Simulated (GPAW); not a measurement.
## How the form of the self-energy moves the gap of H6PbCBr3N (Pm)

It takes space group Pm (No. 6, monoclinic). Conventional cell: a = 6.039 Å, b = 6.060 Å, c = 6.128 Å, α = 90.00°, β = 90.07°, γ = 90.00°. H has 1 N at 1.04 Å nearest. Nearest to H lie 1 N at 1.04 Å. H has 1 C at 1.09 Å nearest. Nearest to H lie 1 C at 1.10 Å. Nearest to Pb lie 6 Br at 2.98 to 3.11 Å. Nearest to C lie 3 H at 1.09 to 1.10 Å and 1 N at 1.49 Å. Farther neighbours and most contacts between anions are not listed.

```
method                                  : DFT, LDA, plane waves, PAW (and 3 further levels or steps)
program                                 : GPAW 26.7.0
settings of one run                     : cutoff 600 eV, GPAW PAW setups 1.2.1 data release, 2×2×2 k-mesh, nbands 764
cost                                    : 6 runs, 19 min in all on 8 MPI ranks of AMD EPYC 7R43, shared host (the runs of this entry)
notes                                   : The cell and positions are those that the Materials Project relaxed with its own functionals (PBE, PBE+U or r2SCAN), kept fixed. Limits: no spin-orbit coupling. Bands and cutoff are finite, so the gap is not at the basis limit. The miss can reach some tenths of an eV and take either sign; the mesh is an error of its own. The 2×2×2 mesh is coarse for this cell, which bears on the long-range parts of exchange and screening.
G0W0, Godby-Needs plasmon pole          : 3.064 eV
one-shot HSE06                          : 2.837 eV
G0W0, extrapolated in the cutoff        : 3.328 eV
one-shot PBE0                           : 3.590 eV
G0W0, full frequency, Hilbert transform : 3.049 eV
known limits                            : not at the basis limit; no spin-orbit coupling; coarse k mesh
```

One-shot HSE06: −0.228 eV against G0W0, Godby-Needs plasmon pole. G0W0, extrapolated in the cutoff: +0.264 eV against G0W0, Godby-Needs plasmon pole, at other bands or cutoff, so not like for like.

[Paths, hosts, dates, memory and timing lines, banners, echoed tables and standing remarks are left out of the program output.]

[Logs are printed without paths, hosts, clocks, repeated set-up lines and the standing remarks that a program may print on its own settings, such as how far it seeks lower states.]

[Runs of the session that timed out or met a known fault of the program may be left out.]

[Hosts, paths, dates, database ids (printed as entryN), source tags and the programs' standing remarks are cut or masked in the printed files.]
